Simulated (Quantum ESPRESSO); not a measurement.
## GaP: electronic free energy of the static lattice less the lowest against volume, fitted and tested on a withheld row

System: GaP, 1 Ga and 1 P in the cell, space group F-43m. From the study “GaP (F-43m): mode Grüneisen parameters from a pressure series”.

Method: DFT LDA, scalar-relativistic, plane waves, PseudoDojo norm-conserving pseudopotentials (Quantum ESPRESSO 7.5). Settings shared by all rows: cutoff 88 Ry, 8×8×8 k-mesh, fixed occupations, SCF threshold 1.00e-12 Ry.

Each row is one run; the cell is scaled evenly and the fractional positions agree within 0.0002.

Computed values, one withheld (times on 4 MPI ranks of Intel Xeon Platinum 8488C (Sapphire Rapids), shared host):

```
volume (Å³/atom)  electronic free energy of the static lattice less the lowest (meV/atom)   time
          16.698                                                                    154.6  7.2 s
          17.115                                                                        ?  7.5 s
          17.586                                                                     66.9  6.7 s
          18.128                                                                     33.1  6.2 s
          18.767                                                                      9.4  7.3 s
          19.545                                                                      0.0  6.6 s
          20.539                                                                     12.9  6.5 s
```

Fit the rows given and predict the electronic free energy of the static lattice less the lowest at volume = 17.115 Å³/atom.

**Law.** Energy against volume follows the Birch–Murnaghan form, which is a polynomial in the Eulerian strain: third order, a cubic in t = (V/18.128)^(−2/3) − 1. In symbols, E = c0 + c1 t + c2 t² + c3 t³, with electronic free energy of the static lattice less the lowest in meV/atom.

**Fit.** Least squares on 6 rows gives c0 = 33.164, c1 = 1359.5, c2 = 14030.8 and c3 = 2313.85.

```
volume (Å³/atom)          t  computed     fit  computed − fit
          16.698   0.056307     154.6  154.61           -0.01
          17.586   0.020443      66.9   66.84            0.06
          18.128          0      33.1   33.16           -0.06
          18.767   -0.02283       9.4    9.41           -0.01
          19.545  -0.048937       0.0   -0.04            0.04
          20.539  -0.079875      12.9   12.91           -0.01
```

The slope vanishes at t = -0.04904, so the minimum lies at V = 18.128 × (1 + t)^(−3/2) = 19.55 Å³/atom. There B = V d²E/dV² = (4/9)(1 + t)² (d²E/dt²) / V = 90.2 GPa.

**Prediction.** At volume = 17.115 Å³/atom, t = 0.039079, so the law predicts 107.86 meV/atom. The computed value is 107.9 meV/atom, within one unit of its last digit of the prediction. The row lies between fitted rows, so this is an interpolation. The miss is of the size of the rounding of the printed values.

[Host names and launcher messages were left out of these logs when they were recorded.]

[Logs are printed without paths, hosts, clocks, repeated set-up lines and the standing remarks that a program may print on its own settings, such as how far it seeks lower states.]

[Hosts, paths, dates, database ids (printed as entryN), source tags and the programs' standing remarks are cut or masked in the printed files.]
